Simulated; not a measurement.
# Collinear magnetic orders of Ti2Sb

Aim: find out whether Ti2Sb carries moments, and which collinear order costs least.

Main program and level: unnamed code; LDA; plane-wave spin-polarised DFT, collinear, default PAW files, self-consistent single point.

### 1. Set-up

It takes space group I4/mmm (No. 139, tetragonal). Conventional cell: a = 3.921 Å, b = 3.921 Å, c = 14.736 Å, α = 90.00°, β = 90.00°, γ = 90.00°. Ti has 5 Sb at 2.78 to 2.81 Å nearest. Nearest to Ti lie 4 Ti at 2.77 Å and 4 Sb at 2.85 Å. Sb has 9 Ti at 2.78 to 2.85 Å nearest. Farther neighbours are not listed.

### 2. Start 1: ferro ++++

The first start has every moment pointing the same way.

input.yaml reads:

```yaml
crystal:
  lattice:
    - [-1.960377331, 1.960377331, 7.3682418652]
    - [1.960377331, -1.960377331, 7.3682418652]
    - [1.960377331, 1.960377331, -7.3682418652]
  atoms:
    - { symbol: Ti, position: [0.17098097, 0.17098097, 0.0], spin: 1.0 }
    - { symbol: Ti, position: [0.82901904, 0.82901904, 0.0], spin: 1.0 }
    - { symbol: Ti, position: [0.5, 0.0, 0.5], spin: 1.0 }
    - { symbol: Ti, position: [0.0, 0.5, 0.5], spin: 1.0 }
    - { symbol: Sb, position: [0.35965668, 0.35965668, 0.0] }
    - { symbol: Sb, position: [0.64034332, 0.64034332, 0.0] }
magnetization:
  spin_polarized: true
kpoints:
  mp_grid: { grid: [14, 14, 14] }
hamiltonian:
  xc: lda
scf:
  occupations: { method: fermi_dirac, width: 0.1 }
checkpoint:
  write: ground.run
  compress: false
  write_wavefunctions: false
  write_every: 100000
```

Command:

```bash
$ dft run input.yaml --threads 4 --pin off --max-ram 8192MiB --backend cpu --events-out ev --progress --plain --runs-dir out
```

Numbers of over 12 decimals in the logs are rounded to 6 here.

Output:

```text
basis.fft_grid_basis auto: the FFT boxes are laid along the combinations [[1, 0, 1], [0, 1, 1], [0, 0, 1]] of the cell's own vectors, 3.921, 3.921 and 7.873 Å long. The dense box has 27×27×54 points. Along the cell's own vectors, as sized, it would have 54×54×54, 4.00 times as many. Of the 16 symmetry operations that the crystal satisfies within crystal.symmetry.tolerance (time reversal apart; of a slab, those that k [...]
Engine: dft, aarch64-unknown-linux-gnu
Pseudopotentials: kind: paw
Pseudopotential: Ti, paw, valence charge 12, recommended cutoff 420 eV (normal), Ti.paw
Pseudopotential: Sb, paw, valence charge 15, recommended cutoff 420 eV (normal), Sb.paw
Functional definition: SPW92
  exchange = slater_x
  correlation = pw_c
Crystal: 6 atoms, lattice volume = 113.267 Å³
Basis set: ecut = 420 eV, 2245 PW (Γ), FFT grids on a1+a3, a2+a3, a3
Bands: 50, of which v1, the nominal top of the filled ones, is band 39 counted from 1 (38 counted from 0)
Symmetry: 16 space group operations
Space group: I4/mmm (ITA 139), of the structure as read, at distance tolerance 4.8e-5 Å
Magnetic group: BNS 139.531 (UNI 1191), of the structure as read, at distance tolerance 4.8e-5 Å
k-points: 244 of 2744
Non-local potential: Ti, projectors of the file, l = 0: 3, l = 1: 2, l = 2: 3, l = 3: 1
Non-local potential: Sb, projectors of the file, l = 0: 2, l = 1: 2, l = 2: 2, l = 3: 2
PAW form: soft (Blöchl's): semilocal exchange-correlation on the pseudo side does not see the compensation charge
PAW frozen core: Ti, regenerated for the run's functional, and the local potential with it (the file was generated under x = pbe(κ = 0.804, μ = 0.219515), c = pbe(β = 0.066725))
PAW frozen core: Sb, regenerated for the run's functional, and the local potential with it (the file was generated under x = pbe(κ = 0.804, μ = 0.219515), c = pbe(β = 0.066725))
PAW one-centre angular grid: Ti, 590 points (default); XC on 64 Gauss nodes
PAW one-centre angular grid: Sb, 590 points (default); XC on 64 Gauss nodes
Initial density: superposition of atomic densities (chi_scale 0.1, normalization cell)
Starting moments: Σ|m| = 4 μB on 4 of 6 sites
Initial wavefunctions: pseudopotential atomic-orbital guess
Functional: x = slater, c = lda
SCF iter   1: F=—  HF=-22476.846568 eV  |F-HF|=—  |Δ(HF+E_count)|=         —  Δρ=5.36e-2 (↑5.36e-2 ↓3.21e-2)  dr2=6.82e0  dr2_m=1.49e0  M=0.318 μB ∫|m|=0.577 μB  β_m=0.30  ethr=3.10e-3  ⟨swp⟩=6.2  Hψ=97417  notcnv=0
Mixer restart at iter 1: flushing history
preconditioner: auto → Kerker (q_TF=auto, 2.564 Å⁻¹)  [metal: Δε(μ)=0.001 eV  Ē_g=5.649 eV  σ=0.100 eV  W_gap=0.00  n_scr=34 (ndim 8)  ℏωp=17.8 eV  f_vac=0.000  D(μ)=4.35/eV (n_scr^D=34)]
spin=Collinear: Kerker preconditioning applied to the charge; magnetization (m = ρ↑ − ρ↓) channel mixes plain (no charge-response kernel on spin).
SCF iter   2: F=—  HF=-22476.332490 eV  |F-HF|=—  |Δ(HF+E_count)|=   5.14e-1  Δρ=3.62e-2 (↑3.62e-2 ↓2.55e-2)  dr2=4.49e0  dr2_m=7.83e-1  M=0.272 μB ∫|m|=0.474 μB  β_m=0.64  ethr=3.10e-3  ⟨swp⟩=2.1  Hψ=33559  notcnv=0
SCF iter   3: F=—  HF=-22476.086547 eV  |F-HF|=—  |Δ(HF+E_count)|=   2.46e-1  Δρ=5.91e-3 (↑5.91e-3 ↓5.77e-3)  dr2=4.56e-1  dr2_m=1.03e-2  M=0.054 μB ∫|m|=0.095 μB  β_m=0.75  ethr=3.10e-3  ⟨swp⟩=3.3  Hψ=57036  notcnv=0
SCF iter   4: F=—  HF=-22476.110567 eV  |F-HF|=—  |Δ(HF+E_count)|=   2.40e-2  Δρ=2.75e-3 (↑2.75e-3 ↓2.33e-3)  dr2=5.11e-2  dr2_m=2.31e-4  M=-0.002 μB ∫|m|=0.011 μB  β_m=0.85  ethr=5.85e-4  ⟨swp⟩=2.3  Hψ=36369  notcnv=0  defer=1
SCF iter   5: F=—  HF=-22476.117448 eV  |F-HF|=—  |Δ(HF+E_count)|=   6.88e-3  Δρ=1.04e-3 (↑1.04e-3 ↓9.01e-4)  dr2=4.30e-3  dr2_m=2.10e-5  M=0.004 μB ∫|m|=0.006 μB  β_m=0.91  ethr=6.55e-5  ⟨swp⟩=2.3  Hψ=36584  notcnv=0  defer=2
SCF iter   6: F=—  HF=-22476.118343 eV  |F-HF|=—  |Δ(HF+E_count)|=   8.95e-4  Δρ=4.82e-4 (↑4.35e-4 ↓4.82e-4)  dr2=3.09e-3  dr2_m=7.57e-6  M=0.003 μB ∫|m|=0.003 μB  β_m=0.96  ethr=5.52e-6  ⟨swp⟩=2.0  Hψ=44793  notcnv=0
SCF iter   7: F=—  HF=-22476.118649 eV  |F-HF|=—  |Δ(HF+E_count)|=   3.06e-4  Δρ=1.69e-4 (↑1.69e-4 ↓1.50e-4)  dr2=4.32e-4  dr2_m=2.46e-6  M=0.001 μB ∫|m|=0.002 μB  β_m=0.93  ethr=3.97e-6  ⟨swp⟩=2.0  Hψ=29123  notcnv=0
SCF iter   8: F=—  HF=-22476.118558 eV  |F-HF|=—  |Δ(HF+E_count)|=   9.12e-5  Δρ=6.65e-5 (↑6.08e-5 ↓6.65e-5)  dr2=6.14e-5  dr2_m=2.34e-8  M=-0.000 μB ∫|m|=0.000 μB  β_m=0.94  ethr=5.54e-7  ⟨swp⟩=2.0  Hψ=30394  notcnv=0
SCF iter   9: F=—  HF=-22476.118552 eV  |F-HF|=—  |Δ(HF+E_count)|=   5.59e-6  Δρ=3.67e-5 (↑3.59e-5 ↓3.67e-5)  dr2=1.21e-5  dr2_m=1.95e-8  M=-0.000 μB ∫|m|=0.000 μB  β_m=0.89  ethr=7.87e-8  ⟨swp⟩=2.0  Hψ=30923  notcnv=0
SCF iter  10: F=—  HF=-22476.118554 eV  |F-HF|=—  |Δ(HF+E_count)|=   1.67e-6  Δρ=1.61e-5 (↑1.61e-5 ↓1.55e-5)  dr2=2.21e-6  dr2_m=3.00e-9  M=-0.000 μB ∫|m|=0.000 μB  β_m=0.87  ethr=1.56e-8  ⟨swp⟩=2.0  Hψ=27979  notcnv=0
SCF iter  11: F=—  HF=-22476.118554 eV  |F-HF|=—  |Δ(HF+E_count)|=   7.31e-8  Δρ=2.88e-6 (↑2.88e-6 ↓2.26e-6)  dr2=8.33e-8  dr2_m=2.14e-10  M=-0.000 μB ∫|m|=0.000 μB  β_m=0.94  ethr=2.84e-9  ⟨swp⟩=2.0  Hψ=30112  notcnv=0
SCF iter  12: F=—  HF=-22476.118554 eV  |F-HF|=—  |Δ(HF+E_count)|=   2.74e-9  Δρ=9.70e-7 (↑9.70e-7 ↓6.95e-7)  dr2=6.10e-9  dr2_m=5.60e-11  M=-0.000 μB ∫|m|=0.000 μB  β_m=0.97  ethr=1.07e-10  ⟨swp⟩=2.0  Hψ=28907  notcnv=0
SCF iter  13: F=-22476.118554 eV  HF=-22476.118554 eV  |F-HF|=8.00e-11  |Δ(HF+E_count)|=  9.46e-11  Δρ=1.73e-7 (↑1.66e-7 ↓1.73e-7)  dr2=1.51e-10  dr2_m=3.69e-12  M=-0.000 μB ∫|m|=0.000 μB  ethr=7.82e-12  ⟨swp⟩=1.0  Hψ=54029  notcnv=0
SCF 1 converged in 13 iterations: F = -22476.118554 eV  dr2 = 1.51e-10
  greatest PAW one-centre occupation: 0.999 electrons in one spin orbital (limit 2), on the Ti atom at site 3 (counted from 0), in its partial waves of l = 0
WARN: the starting moments were not kept: the SCF closed with an absolute magnetisation of 7.9e-6 μB, where they sum to 4 μB in size (4 sites). That is at most 0.1 of that sum. Measured as dr2_m measures the in/out step, that magnetisation stands 8.3e-12 eV from none, at or under the dr2_threshold of 1.0e-7 eV: it is no larger than a step whose dr2_m would equal this threshold. The system may hold no moment; this SCF [...]
SCF converged after 13 iterations
Magnetization: -0.0000 μB (39.0000 up, 39.0000 down)
Absolute magnetization: 0.0000 μB (∫|ρ↑−ρ↓|, with the PAW one-centre terms)
Spin contamination: 0.0000 ħ² per cell (⟨S²⟩ above its minimum at these occupations)
Per-site moments (μB) at R_I (Å): [(7.287212502248805e-7, 1.146922), (7.287212503550937e-7, 1.146922), (-2.4130284629590655e-6, 1.143612), (-2.413028463421207e-6, 1.143612), (1.8899056523066913e-8, 1.146922), (1.8899056516877442e-8, 1.146922)]
Free energy (F): -22476.118554 eV
Harris-Foulkes:  -22476.118554 eV  (|F-HF|=8.00e-11)
Internal energy: -22475.924281 eV  (E = F + TS)
E sigma→0 (E₀):  -22476.021418 eV
Entropy (-TS):   -0.194273 eV (-32.379 meV/atom)
Fermi energy:    13.673352 eV
--- Per-component energies (eV) ---
  E_band       = -837.466997
  E_kinetic    = 1512.807882
  E_local      = -6049.804954  (includes V_loc(G=0)·N_el)
  E_nonlocal   = 789.435600
  E_hartree    = 2642.462013
  E_xc         = -665.305376
  E_vxc        = -685.281704  (∫ρ·V_xc dr)
  E_paw        = -12856.598633  (= ΣΔE_a)
  E_vpaw       = -1689.548481  (= ΣTr[D̂ρ^β])
  E_aug_tail   = 0.000398  (compensation charges beyond the density's cutoff)
  E_ewald      = -7851.342659
  E_core_change = 2.421448  (= ΣΔE_core)
  E_smearing   = -0.194273  (= −TS)
  E_closure    = -0.000000  (closes the sum)
  Σ components = -22476.118554   (vs F -22476.118554, Δ=0.00e0)
```

Run time: 55 s. Hardware: 4 threads of Arm Neoverse V2, shared host; peak memory 1.8 GiB.

In the SCF lines HF is the Harris–Foulkes energy and dr2 the Hartree energy of the density residual, in eV; the loop may stop once dr2 is under the threshold and the program's other checks hold. Hψ counts applications of the Hamiltonian.

The site moment vanishes on all atoms.

The run ends non-magnetic by the rule used here (no moment over 0.15 μB; the largest is 0.000).

### 3. Order 2, typed as antiferro +−+−

Opposed moments come next; the k mesh has the same density, so that energies compare.

input.yaml, the sections that differ from step 2:

```yaml
crystal:
  lattice:
    - [-1.960377331, 1.960377331, 7.3682418652]
    - [1.960377331, -1.960377331, 7.3682418652]
    - [1.960377331, 1.960377331, -7.3682418652]
  atoms:
    - { symbol: Ti, position: [0.17098097, 0.17098097, 0.0], spin: 1.0 }
    - { symbol: Ti, position: [0.82901904, 0.82901904, 0.0], spin: -1.0 }
    - { symbol: Ti, position: [0.5, 0.0, 0.5], spin: 1.0 }
    - { symbol: Ti, position: [0.0, 0.5, 0.5], spin: -1.0 }
    - { symbol: Sb, position: [0.35965668, 0.35965668, 0.0] }
    - { symbol: Sb, position: [0.64034332, 0.64034332, 0.0] }
# magnetization, kpoints, hamiltonian, scf, checkpoint: as in step 2
```

Output:

```text
basis.fft_grid_basis auto: the FFT boxes are laid along the combinations [[1, 0, 1], [0, 1, 1], [0, 0, 1]] of the cell's own vectors, 3.921, 3.921 and 7.873 Å long. The dense box has 27×27×54 points. Along the cell's own vectors, as sized, it would have 54×54×54, 4.00 times as many. Of the 4 symmetry operations that the crystal satisfies within crystal.symmetry.tolerance (time reversal apart; of a slab, those that ke [...]
Engine: dft, aarch64-unknown-linux-gnu
Pseudopotentials: kind: paw
Pseudopotential: Ti, paw, valence charge 12, recommended cutoff 420 eV (normal), Ti.paw
Pseudopotential: Sb, paw, valence charge 15, recommended cutoff 420 eV (normal), Sb.paw
Functional definition: SPW92
  exchange = slater_x
  correlation = pw_c
Crystal: 6 atoms, lattice volume = 113.267 Å³
Basis set: ecut = 420 eV, 2245 PW (Γ), FFT grids on a1+a3, a2+a3, a3
Bands: 50, of which v1, the nominal top of the filled ones, is band 39 counted from 1 (38 counted from 0)
Symmetry: 4 space group operations
Space group: Imm2 (ITA 44), of the structure as read, at distance tolerance 4.8e-5 Å
Magnetic group: BNS 119.318 (UNI 978), of the structure as read, at distance tolerance 4.8e-5 Å
k-points: 428 of 2744 (time reversal used)
Non-local potential: Ti, projectors of the file, l = 0: 3, l = 1: 2, l = 2: 3, l = 3: 1
Non-local potential: Sb, projectors of the file, l = 0: 2, l = 1: 2, l = 2: 2, l = 3: 2
PAW form: soft (Blöchl's): semilocal exchange-correlation on the pseudo side does not see the compensation charge
PAW frozen core: Ti, regenerated for the run's functional, and the local potential with it (the file was generated under x = pbe(κ = 0.804, μ = 0.219515), c = pbe(β = 0.066725))
PAW frozen core: Sb, regenerated for the run's functional, and the local potential with it (the file was generated under x = pbe(κ = 0.804, μ = 0.219515), c = pbe(β = 0.066725))
PAW one-centre angular grid: Ti, 590 points (default); XC on 64 Gauss nodes
PAW one-centre angular grid: Sb, 590 points (default); XC on 64 Gauss nodes
Initial density: superposition of atomic densities (chi_scale 0.1, normalization cell)
Starting moments: Σ|m| = 4 μB on 4 of 6 sites
Starting magnetic order: altermagnet, d-wave, planar spin-momentum locking; spin-degenerate planes through Γ normal to [1 -1 0], [1 1 2] of the run's lattice
Initial wavefunctions: pseudopotential atomic-orbital guess
Functional: x = slater, c = lda
SCF iter   1: F=—  HF=-22476.900366 eV  |F-HF|=—  |Δ(HF+E_count)|=         —  Δρ=4.34e-2 (↑4.34e-2 ↓4.34e-2)  dr2=6.87e0  dr2_m=1.41e0  M=-0.000 μB ∫|m|=0.613 μB  β_m=0.30  ethr=3.10e-3  ⟨swp⟩=6.2  Hψ=172948  notcnv=0
Mixer restart at iter 1: flushing history
preconditioner: auto → Kerker (q_TF=auto, 2.564 Å⁻¹)  [metal: Δε(μ)=0.000 eV  Ē_g=5.647 eV  σ=0.100 eV  W_gap=0.00  n_scr=34 (ndim 8)  ℏωp=17.8 eV  f_vac=0.000  D(μ)=4.33/eV (n_scr^D=34)]
spin=Collinear: Kerker preconditioning applied to the charge; magnetization (m = ρ↑ − ρ↓) channel mixes plain (no charge-response kernel on spin).
SCF iter   2: F=—  HF=-22476.330715 eV  |F-HF|=—  |Δ(HF+E_count)|=   5.70e-1  Δρ=3.05e-2 (↑3.05e-2 ↓3.05e-2)  dr2=4.50e0  dr2_m=7.27e-1  M=-0.000 μB ∫|m|=0.526 μB  β_m=0.63  ethr=3.10e-3  ⟨swp⟩=2.1  Hψ=58691  notcnv=0
SCF iter   3: F=—  HF=-22476.092199 eV  |F-HF|=—  |Δ(HF+E_count)|=   2.39e-1  Δρ=6.40e-3 (↑6.40e-3 ↓6.39e-3)  dr2=5.05e-1  dr2_m=1.52e-2  M=0.000 μB ∫|m|=0.175 μB  β_m=0.73  ethr=3.10e-3  ⟨swp⟩=3.5  Hψ=106734  notcnv=0
SCF iter   4: F=—  HF=-22476.108106 eV  |F-HF|=—  |Δ(HF+E_count)|=   1.59e-2  Δρ=2.53e-3 (↑2.52e-3 ↓2.53e-3)  dr2=4.96e-2  dr2_m=2.78e-4  M=0.000 μB ∫|m|=0.024 μB  β_m=0.85  ethr=6.47e-4  ⟨swp⟩=2.6  Hψ=63948  notcnv=0
SCF iter   5: F=—  HF=-22476.117603 eV  |F-HF|=—  |Δ(HF+E_count)|=   9.50e-3  Δρ=1.01e-3 (↑1.01e-3 ↓1.01e-3)  dr2=5.26e-3  dr2_m=5.78e-5  M=0.000 μB ∫|m|=0.012 μB  β_m=0.91  ethr=6.36e-5  ⟨swp⟩=2.2  Hψ=63410  notcnv=0  defer=2
SCF iter   6: F=—  HF=-22476.118220 eV  |F-HF|=—  |Δ(HF+E_count)|=   6.17e-4  Δρ=5.27e-4 (↑5.25e-4 ↓5.27e-4)  dr2=3.14e-3  dr2_m=3.94e-5  M=0.000 μB ∫|m|=0.006 μB  β_m=0.94  ethr=6.75e-6  ⟨swp⟩=2.0  Hψ=77009  notcnv=0
SCF iter   7: F=—  HF=-22476.118643 eV  |F-HF|=—  |Δ(HF+E_count)|=   4.22e-4  Δρ=1.72e-4 (↑1.72e-4 ↓1.70e-4)  dr2=5.20e-4  dr2_m=8.64e-6  M=0.000 μB ∫|m|=0.003 μB  β_m=0.97  ethr=4.03e-6  ⟨swp⟩=2.0  Hψ=50696  notcnv=0
SCF iter   8: F=—  HF=-22476.118558 eV  |F-HF|=—  |Δ(HF+E_count)|=   8.52e-5  Δρ=7.10e-5 (↑7.09e-5 ↓7.10e-5)  dr2=6.70e-5  dr2_m=1.12e-7  M=-0.000 μB ∫|m|=0.001 μB  β_m=0.94  ethr=6.66e-7  ⟨swp⟩=2.0  Hψ=52068  notcnv=0
SCF iter   9: F=—  HF=-22476.118553 eV  |F-HF|=—  |Δ(HF+E_count)|=   4.98e-6  Δρ=3.59e-5 (↑3.50e-5 ↓3.59e-5)  dr2=1.09e-5  dr2_m=7.92e-8  M=-0.000 μB ∫|m|=0.000 μB  β_m=0.93  ethr=8.59e-8  ⟨swp⟩=2.0  Hψ=54278  notcnv=0
SCF iter  10: F=—  HF=-22476.118554 eV  |F-HF|=—  |Δ(HF+E_count)|=   1.32e-6  Δρ=9.78e-6 (↑9.78e-6 ↓9.43e-6)  dr2=4.84e-7  dr2_m=8.63e-9  M=0.000 μB ∫|m|=0.000 μB  β_m=0.95  ethr=1.40e-8  ⟨swp⟩=2.0  Hψ=50856  notcnv=0
SCF iter  11: F=—  HF=-22476.118554 eV  |F-HF|=—  |Δ(HF+E_count)|=   1.98e-8  Δρ=4.66e-6 (↑4.52e-6 ↓4.66e-6)  dr2=2.77e-7  dr2_m=5.88e-10  M=0.000 μB ∫|m|=0.000 μB  β_m=0.88  ethr=6.20e-10  ⟨swp⟩=2.0  Hψ=79110  notcnv=0
SCF iter  12: F=—  HF=-22476.118554 eV  |F-HF|=—  |Δ(HF+E_count)|=   1.26e-9  Δρ=2.42e-6 (↑2.42e-6 ↓2.35e-6)  dr2=7.18e-8  dr2_m=1.26e-10  M=0.000 μB ∫|m|=0.000 μB  β_m=0.94  ethr=3.55e-10  ⟨swp⟩=1.8  Hψ=44652  notcnv=0
SCF iter  13: F=—  HF=-22476.118554 eV  |F-HF|=—  |Δ(HF+E_count)|=   2.25e-9  Δρ=8.33e-7 (↑7.16e-7 ↓8.33e-7)  dr2=4.99e-9  dr2_m=1.11e-11  M=-0.000 μB ∫|m|=0.000 μB  β_m=0.79  ethr=9.20e-11  ⟨swp⟩=2.0  Hψ=47574  notcnv=0
SCF iter  14: F=-22476.118554 eV  HF=-22476.118554 eV  |F-HF|=4.00e-11  |Δ(HF+E_count)|=  3.06e-10  Δρ=8.73e-8 (↑8.73e-8 ↓8.54e-8)  dr2=6.25e-11  dr2_m=3.60e-13  M=0.000 μB ∫|m|=0.000 μB  ethr=6.40e-12  ⟨swp⟩=1.0  Hψ=100055  notcnv=0
SCF 1 converged in 14 iterations: F = -22476.118554 eV  dr2 = 6.25e-11
[...]
```

Wall time 5 min (4 threads); peak memory 4.4 GiB.

The run was cut off at the time limit after its SCF loop had closed; no result of it is taken.

(Continued in part 2 of 2.)

[Logs and program files are shortened in this print: banners, set-up blocks, solver, clock and traceback lines can be left out without a mark of their own.]

[Logs are printed without paths, hosts, clocks, repeated set-up lines and the standing remarks that a program may print on its own settings, such as how far it seeks lower states.]

[Hosts, paths, dates, database ids (printed as entryN), source tags and the programs' standing remarks are cut or masked in the printed files.]

[Where a cell is said to come from a database of computed structures, the database is the Materials Project.]
